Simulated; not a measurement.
Rows from a G0W0 calculation on B2O3 (Cmc2_1) (G0W0 on LDA, plane waves, PAW; PAW set soft_1; 6×6×6 mesh, 190 empty bands, screening to 108 eV, PAW set soft_1 files), in eV. Spin-orbit coupling is left out.

| row | k | band | start | Σx | Σc at the solution | Vxc |
| --- | --- | --- | --- | --- | --- | --- |
| A | Γ | c2 | 14.525 | -7.473 | -4.666 | -14.171 |
| B | (0.167, -0.167, 0.333) | c1 | 14.352 | -8.806 | -4.810 | -15.626 |
| C | Γ | c1 | 13.964 | -8.587 | -4.199 | -14.273 |
| D | (0.167, -0.167, 0.333) | v1 | 5.576 | -27.463 | 4.634 | -21.618 |
| E | (0.167, -0.167, 0.333) | c2 | 15.059 | -8.007 | -4.640 | -14.590 |
| F | Γ | v1 | 5.284 | -26.971 | 4.428 | -21.342 |

Work out each quasiparticle level and how far it moved.

The quasiparticle equation reads E = start + Σx + Σc(E) − Vxc.

| row | E (eV) | shift (eV) |
| --- | --- | --- |
| A | 16.557 | +2.031 |
| B | 16.363 | +2.010 |
| C | 15.451 | +1.487 |
| D | 4.365 | −1.211 |
| E | 17.003 | +1.944 |
| F | 4.084 | −1.201 |

The gap over the computed points goes from 8.39 eV to 11.09 eV.

Limits: not at the basis limit.

Cost of the run (G0W0, LDA, B2O3, 10 atoms, k-mesh 6×6×6, cutoff 420 eV, 190 empty bands, screening cutoff 108 eV, contour deformation): 91 s of wall time on 1 × NVIDIA H100 80GB HBM3 (shared by up to 6 runs) with 3 threads of AMD EPYC 7R13 (Zen 3), shared host.

[Runs of the session that timed out or met a known fault of the program may be left out.]

[Cells called generated may have been cut or substituted from an entry of the Crystallography Open Database or the Materials Project.]

[Hosts, paths, dates, database ids (printed as entryN), source tags and the programs' standing remarks are cut or masked in the printed files.]
